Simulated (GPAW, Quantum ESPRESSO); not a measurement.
# Near-edge structure at the O K edge of CdO (Monteponite, Fm-3m), part 2 of 4

Do two independent programs agree on the O K edge of CdO (Monteponite, Fm-3m)? The same cell and functional are run with XSpectra and with GPAW.

Quantum ESPRESSO 7.5 and GPAW 26.7.0; core-hole supercells, plane-wave PAW LDA.

So far. Step 2 (Ground state of the crystal (Quantum ESPRESSO)): On this mesh the highest filled and lowest empty levels lie 0.49 eV apart, but the smearing tails reach them, so the set-up went on as for a metal, with the excited electron kept in a neutral cell. Step 3 (Spectrum without a core hole, O atom 2 (Quantum …): Main maxima below 24 eV (height): 4.2 eV (1.87), 5.1 eV (1.96), 8.0 eV (2.73) and 11.9 eV (1.38). A K edge sees empty p states on the absorber.

### Step 6. The atom with a core hole (Quantum ESPRESSO)

Level of this step: all-electron atom with a core hole and its PAW potential, LDA, scalar-relativistic (Quantum ESPRESSO).

The final state has one core electron fewer, so a PAW data set is made for an atom with that hole.

Contents of O.lda-n-kjpaw-1sch.ld1.in:

```
&input
   title='O', zed=8., rel=1, iswitch=3, dft='PZ',
   config='1s1 2s2 2p5'
/
&inputp
   file_pseudopw='O.lda-n-kjpaw-1sch.UPF', author='',
   lpaw=.true.,
   pseudotype=3,
   lloc=-1,
   rcloc=1.1,
   which_augfun='PSQ',
   rmatch_augfun_nc=.true.,
   nlcc=.true.,
   new_core_ps=.true.,
   rcore=0.7,
   tm=.true.,
   zval=7,
   lgipaw_reconstruction=.true., use_paw_as_gipaw=.true.
/
4
2S  1  0  2.00  0.00  1.00  1.30  0.0
2S  1  0  0.00  1.00  1.00  1.30  0.0
2P  2  1  5.00  0.00  0.90  1.35  0.0
2P  2  1  0.00  0.05  0.90  1.35  0.0
```

Run with:

```bash
ld1.x < O.lda-n-kjpaw-1sch.ld1.in > O.lda-n-kjpaw-1sch.ld1.out
```

The log of the run:

```text
     [... banner and references ...]
PAW data will be used for GIPAW calculation
     --------------------------- All-electron run ----------------------------

     O
     scalar relativistic calculation

     atomic number is  8.00
     dft =PZ   lsd =0 sic =0 latt =0  beta=0.20 tr2=1.0E-14
     Exchange-correlation= PZ
                           (   1   1   0   0   0   0   0)
     mesh =1095 r(mesh) =  99.04343 a.u. xmin = -7.00 dx = 0.01250
     1 Ry =  13.60569312 eV, c = 137.03599908

     n l     nl                  e(Ry)          e(Ha)          e(eV)
     1 0     1S 1( 1.00)       -41.9355       -20.9678      -570.5619
     2 0     2S 1( 2.00)        -1.9275        -0.9637       -26.2246
     2 1     2P 1( 5.00)        -0.8665        -0.4332       -11.7888

     final scf error:  4.0E-15 reached in  24 iterations

     Etot =    -110.050736 Ry,     -55.025368 Ha,   -1497.316544 eV

     Ekin =     109.503055 Ry,      54.751527 Ha,    1489.864957 eV
     Encl =    -270.735536 Ry,    -135.367768 Ha,   -3683.544616 eV
     Eh   =      63.959833 Ry,      31.979916 Ha,     870.217855 eV
     Exc  =     -12.778088 Ry,      -6.389044 Ha,    -173.854739 eV

     normalization and overlap integrals

     s(1S/1S) =  1.000000  <r> =   0.1934  <r2> =    0.0503  r(max) =   0.1266
     s(1S/2S) = -0.000240
     s(2S/2S) =  1.000000  <r> =   1.0741  <r2> =    1.4086  r(max) =   0.8151
     s(2P/2P) =  1.000000  <r> =   1.0981  <r2> =    1.6070  r(max) =   0.7104

     ------------------------ End of All-electron run ------------------------

     --------------------- Generating PAW atomic setup --------------------

      Generating local potential from pseudized AE potential:
      Matching radius rcloc =   1.1000

[...]
(   1   1   0   0   0   0   0)
     mesh =1095 r(mesh) =  99.04343 a.u. xmin = -7.00 dx = 0.01250
     1 Ry =  13.60569312 eV, c = 137.03599908

     n l     nl                  e(Ry)          e(Ha)          e(eV)
[...]
final scf error:  4.0E-15 reached in  24 iterations

     Etot =    -110.050736 Ry,     -55.025368 Ha,   -1497.316544 eV

     Ekin =     109.503055 Ry,      54.751527 Ha,    1489.864957 eV
     Encl =    -270.735536 Ry,    -135.367768 Ha,   -3683.544616 eV
     Eh   =      63.959833 Ry,      31.979916 Ha,     870.217855 eV
     Exc  =     -12.778088 Ry,      -6.389044 Ha,    -173.854739 eV

     normalization and overlap integrals

     s(1S/1S) =  1.000000  <r> =   0.1934  <r2> =    0.0503  r(max) =   0.1266
     s(1S/2S) = -0.000240
     s(2S/2S) =  1.000000  <r> =   1.0741  <r2> =    1.4086  r(max) =   0.8151
     s(2P/2P) =  1.000000  <r> =   1.0981  <r2> =    1.6070  r(max) =   0.7104

     ------------------------ End of All-electron run ------------------------

     ---------------------- Testing the pseudopotential ----------------------

     O
     scalar relativistic calculation

     atomic number is  8.00   valence charge is  7.00
     dft = SLA  PZ   NOGX NOGC   lsd =0 sic =0 latt =0  beta=0.20 tr2=1.0E-14
     mesh =1095 r(mesh) =  99.04343 xmin = -7.00 dx = 0.01250

     n l     nl             e AE (Ry)        e PS (Ry)    De AE-PS (Ry)
     1 0     2S   1( 2.00)       -1.92747       -1.92748        0.00000
     2 1     2P   1( 5.00)       -0.86646       -0.86647        0.00001

     eps = 5.7E-18  iter =  4

     Etot =    -110.050736 Ry,     -55.025368 Ha,   -1497.316544 eV
     Etotps =   -50.907907 Ry,     -25.453954 Ha,    -692.637362 eV

     Ekin =      48.297585 Ry,      24.148792 Ha,     657.122117 eV
     Encl =    -128.150435 Ry,     -64.075217 Ha,   -1743.575486 eV
     Ehrt =      41.723026 Ry,      20.861513 Ha,     567.670689 eV
     Ecxc =     -12.778083 Ry,      -6.389042 Ha,    -173.854681 eV
     (Ecc =      -0.066544 Ry,      -0.033272 Ha,      -0.905381 eV)

     ---------------------- End of pseudopotential test ----------------------
```

The job ended after 0.59 s (1 MPI rank of Arm Neoverse V2, shared host; peak memory 0.12 GiB).

Removing the core electron and adding it to the valence shell costs the free atom 530.6 eV.

### Step 7. Supercell with XCH, O atom 2 (Quantum ESPRESSO)

The holes are 6.6 Å apart. The excited electron is kept in the cell, where it fills the lowest empty states and screens the hole.

Contents of scf.in:

```
&control
   calculation='scf', prefix='x', pseudo_dir='../pp', outdir='tmp', tprnfor=.true.
/
&system
   ibrav=0, nat=16, ntyp=3, nbnd=90
   ecutwfc=50, ecutrho=560
   occupations='smearing', smearing='mv', degauss=0.015
/
&electrons
   conv_thr=1.6e-07, electron_maxstep=120
   mixing_beta=0.5
/
ATOMIC_SPECIES
Cd 1.0 Cd.lda-n-kjpaw.UPF
O0 1.0 O.lda-n-kjpaw-1sch.UPF
O 1.0 O.lda-n-kjpaw.UPF
CELL_PARAMETERS angstrom
  0.00000000 4.69900000 4.69900000
  4.69900000 0.00000000 4.69900000
  4.69900000 4.69900000 0.00000000
ATOMIC_POSITIONS crystal
Cd   0.00000000 0.00000000 0.00000000
Cd   0.00000000 0.00000000 0.50000000
Cd   0.00000000 0.50000000 0.00000000
Cd   0.50000000 0.00000000 0.00000000
Cd   0.00000000 0.50000000 0.50000000
Cd   0.50000000 0.00000000 0.50000000
Cd   0.50000000 0.50000000 0.00000000
Cd   0.50000000 0.50000000 0.50000000
O0   0.25000000 0.25000000 0.25000000
O    0.25000000 0.25000000 0.75000000
O    0.25000000 0.75000000 0.25000000
O    0.75000000 0.25000000 0.25000000
O    0.25000000 0.75000000 0.75000000
O    0.75000000 0.25000000 0.75000000
O    0.75000000 0.75000000 0.25000000
O    0.75000000 0.75000000 0.75000000
K_POINTS automatic
5 5 5 0 0 0
```

Run with:

```bash
OMP_NUM_THREADS=1 mpirun --oversubscribe --bind-to none -np 4 pw.x -nk 4 -in scf.in > scf.out
```

The log of the run:

```text
     [... banner and references ...]
[banner, memory and clock lines left out]
using ibrav=0 with symmetry is DISCOURAGED, use correct ibrav instead

     G-vector sticks info

     bravais-lattice index     =            0
     lattice parameter (alat)  =      12.5580  a.u.
     unit-cell volume          =    1400.3704 (a.u.)^3
     number of atoms/cell      =           16
     number of atomic types    =            3
     number of electrons       =       145.00
     number of Kohn-Sham states=           90
     kinetic-energy cutoff     =      50.0000  Ry
     charge density cutoff     =     560.0000  Ry
     scf convergence threshold =      1.6E-07
     mixing beta               =       0.5000
     number of iterations used =            8  plain     mixing
     Exchange-correlation= SLA  PZ   NOGX NOGC
                           (   1   1   0   0   0   0   0)

     celldm(1)=  12.557966  celldm(2)=   0.000000  celldm(3)=   0.000000
     celldm(4)=   0.000000  celldm(5)=   0.000000  celldm(6)=   0.000000

     crystal axes: (cart. coord. in units of alat)
               a(1) = (   0.000000   0.707107   0.707107 )
               a(2) = (   0.707107   0.000000   0.707107 )
               a(3) = (   0.707107   0.707107   0.000000 )

     reciprocal axes: (cart. coord. in units 2 pi/alat)
               b(1) = ( -0.707107  0.707107  0.707107 )
               b(2) = (  0.707107 -0.707107  0.707107 )
               b(3) = (  0.707107  0.707107 -0.707107 )

     PseudoPot. #1 for Cd:     Pseudo is Projector augmented-wave + core cor, Zval = 12.0

     ../pp/O.lda-n-kjpaw-1sch.UPF
     Pseudo is Projector augmented-wave + core cor, Zval =  7.0
[...]
iteration # 12     ecut=    50.00 Ry     beta= 0.50
     Davidson diagonalization with overlap
     ethr =  9.63E-10,  avg # of iterations =  3.4

     End of self-consistent calculation

          k = 0.0000 0.0000 0.0000 (  8363 PWs)   bands (ev):

   -10.6439  -7.1216  -6.5480  -6.5480  -6.3905  -6.3905  -6.3905  -6.3149
     1.6596   1.6596   1.6596   2.1424   2.3577   2.3577   2.3577   2.5017
     2.5017   2.5017   2.6594   2.6594   2.6594   2.6972   2.6972   3.1659
[...]
9.9586  13.3012  13.3557  13.3557  13.8670  14.0997  14.0997  14.0997
    16.3252  16.3252  16.3252  17.0861  18.0368  18.0368  18.0368  20.9151
    20.9152  20.9155

     [... bands of 9 further k-points ...]

     the Fermi energy is    12.1039 ev

!    total energy              =   -3309.91966027 Ry
     total all-electron energy =    -90592.406030 Ry
     estimated scf accuracy    <          7.8E-09 Ry
     smearing contrib. (-TS)   =      -0.00069067 Ry
     internal energy E=F+TS    =   -3309.91896960 Ry

     The total energy is F=E-TS. E is the sum of the following terms:
     one-electron contribution =    -111.97551561 Ry
     hartree contribution      =     209.69892812 Ry
     xc contribution           =    -241.65542660 Ry
     ewald contribution        =    -894.27885915 Ry
     one-center paw contrib.   =   -2271.70809636 Ry

     convergence has been achieved in  12 iterations

     Forces acting on atoms (cartesian axes, Ry/au):

     atom    1 type  1   force =    -0.00000000   -0.00000000    0.00000000
     atom    2 type  1   force =     0.00000000   -0.00000000   -0.04032759
     atom    3 type  1   force =    -0.00000000   -0.04032759    0.00000000
[...]
atom   15 type  3   force =     0.00000000   -0.00000000    0.00000000
     atom   16 type  3   force =     0.00000000    0.00000000    0.00000000

     Total force =     0.098782     Total SCF correction =     0.000162

     XML data file, charge density, pseudopotentials, collected wavefunctions
```

Wall time 90 s (4 MPI ranks); peak memory 0.49 GiB; 6 min of CPU time.

Energy with the hole: -1232572.476 eV, cores included.

### Step 8. Spectrum with XCH, O atom 2 (Quantum ESPRESSO)

The Lanczos recursion gives the spectrum without computing empty bands; each polarisation needs a run of its own on the full k mesh. xe0 is set between filled and empty states, and states below it are cut, here at the Fermi level, which holds the excited electron. The file of filecore holds the core orbital, taken from the hole-free data set.

Contents of xspectra.in:

```
&input_xspectra
   calculation='xanes_dipole', edge='K'
   prefix='x', outdir='tmp', xiabs=2, xe0=12.1039
   xonly_plot=.false., x_save_file='xanes.sav'
   xniter=3000, xcheck_conv=20, xerror=0.005
   xcoordcrys=.false., xepsilon(1)=1, xepsilon(2)=0, xepsilon(3)=0
/
&plot
   xnepoint=413, xemin=-10, xemax=45, terminator=.true., cut_occ_states=.true.
   xgamma=0.4
/
&pseudos
   filecore='../O.wfc'
/
&cut_occ
   cut_desmooth=0.1, cut_stepl=0.05, cut_stepu=0.05, cut_ierror=1e-5
/
6 6 6 0 0 0
```

Run with:

```bash
OMP_NUM_THREADS=1 mpirun --oversubscribe --bind-to none -np 4 xspectra.x -nk 4 -in xspectra.in > xspectra.out
```

The log of the run:

```text
     [... banner and references ...]
Reading input_file

     calculation: xanes_dipole

     xepsilon  [cartesian coordinates]:   1.000000   0.000000   0.000000

     xonly_plot: FALSE
        => complete calculation: Lanczos + spectrum plot

     filecore (core-wavefunction file): ../O.wfc

     main plot parameters:
        cut_occ_states: TRUE
        gamma_mode:  constant
        -> using xgamma [eV]:  0.40
        xemin [eV]: -10.00
        xemax [eV]:  45.00
        xnepoint:  413
        xe0 [eV]:  12.103900 (energy zero read in input file)

     WARNING: variable ef_r is obsolete

                      Reading SCF save directory: x.save

     tmp/x.save/

     Exchange-correlation= PZ
                           (   1   1   0   0   0   0   0)

     G-vector sticks info

                           Getting the Fermi energy

     From SCF save directory:
        ehomo [eV]:   12.4633 (highest occupied level)
        elumo [eV]:   12.6501 (lowest occupied level)
        ef    [eV]:   12.4633

     -> ef (in eV) will be written in x_save_file

                           Energy zero of the spectrum

     -> ef will NOT be used as energy zero of the spectrum
       (because xe0 read in input file)

     G-vector sticks info

     bravais-lattice index     =            0
     lattice parameter (alat)  =      12.5580  a.u.
     unit-cell volume          =    1400.3704 (a.u.)^3
     number of atoms/cell      =           16
     number of atomic types    =            3
     number of electrons       =       145.00
     number of Kohn-Sham states=           90
     kinetic-energy cutoff     =      50.0000  Ry
     charge density cutoff     =     560.0000  Ry
     Exchange-correlation= PZ
                           (   1   1   0   0   0   0   0)

     celldm(1)=  12.557966  celldm(2)=   0.000000  celldm(3)=   0.000000
     celldm(4)=   0.000000  celldm(5)=   0.000000  celldm(6)=   0.000000

     crystal axes: (cart. coord. in units of alat)
               a(1) = (   0.000000   0.707107   0.707107 )
               a(2) = (   0.707107   0.000000   0.707107 )
               a(3) = (   0.707107   0.707107   0.000000 )

     reciprocal axes: (cart. coord. in units 2 pi/alat)
               b(1) = ( -0.707107  0.707107  0.707107 )
               b(2) = (  0.707107 -0.707107  0.707107 )
               b(3) = (  0.707107  0.707107 -0.707107 )

     PseudoPot. #1 for Cd:     Pseudo is Projector augmented-wave + core cor, Zval = 12.0

     ../pp/O.lda-n-kjpaw-1sch.UPF
     Pseudo is Projector augmented-wave + core cor, Zval =  7.0
     Shape of augmentation charge: PSQ
     Using radial grid of 1095 points,  4 beta functions with:
                l(1) =   0
                l(2) =   0
                l(3) =   1
                l(4) =   1
     Q(r) pseudized with 0 coefficients

     ../pp/O.lda-n-kjpaw.UPF
     Pseudo is Projector augmented-wave + core cor, Zval =  6.0
     Shape of augmentation charge: PSQ
     Using radial grid of 1095 points,  4 beta functions with:
                l(1) =   0
                l(2) =   0
                l(3) =   1
                l(4) =   1
     Q(r) pseudized with 0 coefficients

     atomic species   valence    mass     pseudopotential
     Cd               12.00     1.00000     Cd( 1.00)
     O0                7.00     1.00000     O ( 1.00)
     O                 6.00     1.00000     O ( 1.00)

     48 Sym. Ops., with inversion, found

   Cartesian axes

     site n.     atom                  positions (alat units)
         1        Cd     tau(   1) = (   0.0000000   0.0000000   0.0000000  )
         2        Cd     tau(   2) = (   0.3535534   0.3535534   0.0000000  )
         3        Cd     tau(   3) = (   0.3535534   0.0000000   0.3535534  )
         4        Cd     tau(   4) = (   0.0000000   0.3535534   0.3535534  )
         5        Cd     tau(   5) = (   0.7071068   0.3535534   0.3535534  )
         6        Cd     tau(   6) = (   0.3535534   0.7071068   0.3535534  )
         7        Cd     tau(   7) = (   0.3535534   0.3535534   0.7071068  )
[...]
13        O      tau(  13) = (   1.0606602   0.7071068   0.7071068  )
        14        O      tau(  14) = (   0.7071068   1.0606602   0.7071068  )
        15        O      tau(  15) = (   0.7071068   0.7071068   1.0606602  )
        16        O      tau(  16) = (   1.0606602   1.0606602   1.0606602  )

     number of k points=   216  Marzari-Vanderbilt smearing, width (Ry)=  0.0150

     Number of k-points >= 100: set verbosity='high' to print them.

     Dense  grid:   313211 G-vectors     FFT dimensions: (  96,  96,  96)

     Smooth grid:    66923 G-vectors     FFT dimensions: (  60,  60,  60)

     The potential is recalculated from file :
     tmp/x.save/charge-density

     Starting wfcs are  104 atomic wfcs
     Checking if some PAW data can be deallocated...

               Reading core wavefunction file for the absorbing atom

     ../O.wfc successfully read

                              Attributing the PAW radii
                     for the absorbing atom [units: Bohr radius]

        PAW proj 1: r_paw(l= 0)= 1.95  (1.5*r_cut)
        PAW proj 2: r_paw(l= 0)= 1.95  (1.5*r_cut)
        PAW proj 3: r_paw(l= 1)= 2.03  (1.5*r_cut)
        PAW proj 4: r_paw(l= 1)= 2.03  (1.5*r_cut)

        NB: The calculation will not necessary use all these r_paw values.
            - For a edge in the electric-dipole approximation,
              only the r_paw(l=1) values are used.
            - For a K edge in the electric-quadrupole approximation,
              only the r_paw(l=2) values are used.

            - For a L2 or L3 edge in the electric-quadrupole approximation,

              all projectors (s, p and d) are used.

                          Starting XANES calculation
                     in the electric dipole approximation

     Method of calculation based on the Lanczos recursion algorithm
        - STEP 1: Construction of a kpoint-dependent Lanczos basis,
          in which the Hamiltonian is tridiagonal (each 'iter'
          corresponds to the calculation of one more Lanczos vector)
        - STEP 2: Calculation of the cross-section as a continued fraction
          averaged over the k-points.

     ... Begin STEP 1 ...

        Radial transition matrix element(s) used in the calculation of the
        initial vector of the Lanczos basis (|tilde{phi}_abs> normalized)
        | For PAW proj. (l=1) #1: radial matrix element =   0.161351071
        | For PAW proj. (l=1) #2: radial matrix element =   0.207521030

NB: the    54 k-point are not all listed below because npool=  4
        |-------------------------------------------------------------
        ! k-point #     1:  ( 0.0000,  0.0000,  0.0000),  0.0093,   1
        |-------------------------------------------------------------
 okvan= T
        |   Norm of the initial Lanczos vector: 0.11106526E+00
        |   Estimated error at iter     20:   1.00546019
        |   Estimated error at iter     40:   0.48619851
        |   Estimated error at iter     60:   0.30757816
        |   Estimated error at iter     80:   0.08400684
        |   Estimated error at iter    100:   0.13909759
[...]
!   => CONVERGED at iter    160 with error=  0.00315519
        |-------------------------------------------------------------
        ! k-point #     2:  ( 0.1179,  0.1179, -0.1179),  0.0093,   1
        |-------------------------------------------------------------
 okvan= T
        |   Norm of the initial Lanczos vector: 0.11106136E+00
[...]
!   => CONVERGED at iter    360 with error=  0.00446544
        |-------------------------------------------------------------
     [... 51 further k-points ...]
        ! k-point #    54:  ( 0.7071,  0.4714, -0.2357),  0.0093,   1
        |-------------------------------------------------------------
 okvan= T
        |   Norm of the initial Lanczos vector: 0.11105770E+00
[...]
|   Estimated error at iter    280:   0.00502512
        |   Estimated error at iter    300:   0.00504318
        |   Estimated error at iter    320:   0.00659200
        !   => CONVERGED at iter    340 with error=  0.00400048

     Results of STEP 1 successfully written in x_save_file
     x_save_file name:
     ->  xanes.sav
     x_save_file version:  2

     ... End STEP 1 ...

     ... Begin STEP 2 ...

     The spectrum is calculated using the following parameters:
        xe0 [eV]:   12.1039
        the occupied states are elimintate from the spectrum
        xemin [eV]: -10.00
        xemax [eV]:  45.00
        xnepoint:  413
        constant broadening parameter [eV]:    0.400
        Core level energy [eV]:  -543.1
         (from electron binding energy of neutral atoms in X-ray data booklet)

     Cross-section successfully written in xanes.dat

     ... End STEP 2 ...

                                END JOB XSpectra
```

It took 3.5 min on 4 MPI ranks; peak memory 0.38 GiB; 14 min of CPU time.

The O K spectrum, O atom 2, excited-electron core hole (neutral cell) (energy from the energy zero of the input (xe0, at the border of filled and empty states); intensity scaled to a mean of 1 over the first 20 eV; the points at xe0, where the cut of filled states can leave a spike, are interpolated):

| E (eV) | intensity |
| --- | --- |
| -2.0 | 0.08 |
| -1.4 | 0.12 |
| -0.8 | 0.18 |
| -0.2 | 0.40 |
| 0.4 | 0.86 |
| 1.0 | 1.29 |
| 1.6 | 2.03 |
| 2.2 | 2.25 |
| 2.8 | 1.70 |
| 3.4 | 1.84 |
| 4.0 | 1.96 |
| 4.6 | 2.16 |
| 5.2 | 1.78 |
| 5.8 | 1.84 |
| 6.4 | 1.83 |
| 7.0 | 1.39 |
| 7.6 | 0.97 |
| 8.2 | 0.74 |
| 8.8 | 0.72 |
| 9.4 | 1.01 |
| 10.0 | 1.09 |
| 10.6 | 0.83 |
| 11.2 | 0.52 |
| 11.8 | 0.42 |
| 12.4 | 0.38 |
| 13.0 | 0.36 |
| 13.6 | 0.35 |
| 14.2 | 0.34 |
| 14.8 | 0.32 |
| 15.4 | 0.30 |
| 16.0 | 0.32 |
| 16.6 | 0.35 |
| 17.2 | 0.47 |
| 17.8 | 0.53 |
| 18.4 | 0.65 |
| 19.0 | 0.74 |
| 19.6 | 0.77 |
| 20.2 | 1.01 |
| 20.8 | 1.36 |
| 21.4 | 2.11 |
| 22.0 | 2.30 |
| 22.6 | 2.51 |
| 23.2 | 2.37 |
| 23.8 | 1.44 |
| 24.4 | 0.89 |
| 25.0 | 0.73 |
| 25.6 | 1.01 |
| 26.2 | 0.88 |
| 26.8 | 0.55 |
| 27.4 | 0.43 |
| 28.0 | 0.33 |
| 28.6 | 0.37 |
| 29.2 | 0.48 |
| 29.8 | 0.77 |
| 30.4 | 0.86 |
| 31.0 | 1.03 |
| 31.6 | 1.15 |

Main maxima below 24 eV (height): 2.1 eV (2.26), 3.5 eV (1.85), 4.3 eV (2.32), 6.2 eV (1.87), 9.8 eV (1.21) and 22.6 eV (2.51). 

The total-energy difference is 533.13 eV. One term is added: -8.83 eV, since the hole is spin-paired here and a spin-polarised one costs that much less in the free atom (computed apart). The photon energy is then 524.30 eV. The functional leaves an error in such absolute values: in the free atom LDA prices this hole 4.1 eV below PBE (computed apart), and PBE is itself good to a few eV.

(Continued in part 3 of 4.)

[Banner, clock and machine lines of the logs are left out without a mark of their own.]

[Logs are printed without paths, hosts, clocks, repeated set-up lines and the standing remarks that a program may print on its own settings, such as how far it seeks lower states.]

[Hosts, paths, dates, database ids (printed as entryN), source tags and the programs' standing remarks are cut or masked in the printed files.]

[Lists of maxima count a maximum above −3 eV only where it reaches 4 % of the highest in the window and stands out from its surroundings by 2 % of it (1.5 % where it reaches 55 %); shoulders and weaker maxima are passed over, and of the rest the first, up to two pre-edge ones and the few strongest are named.]
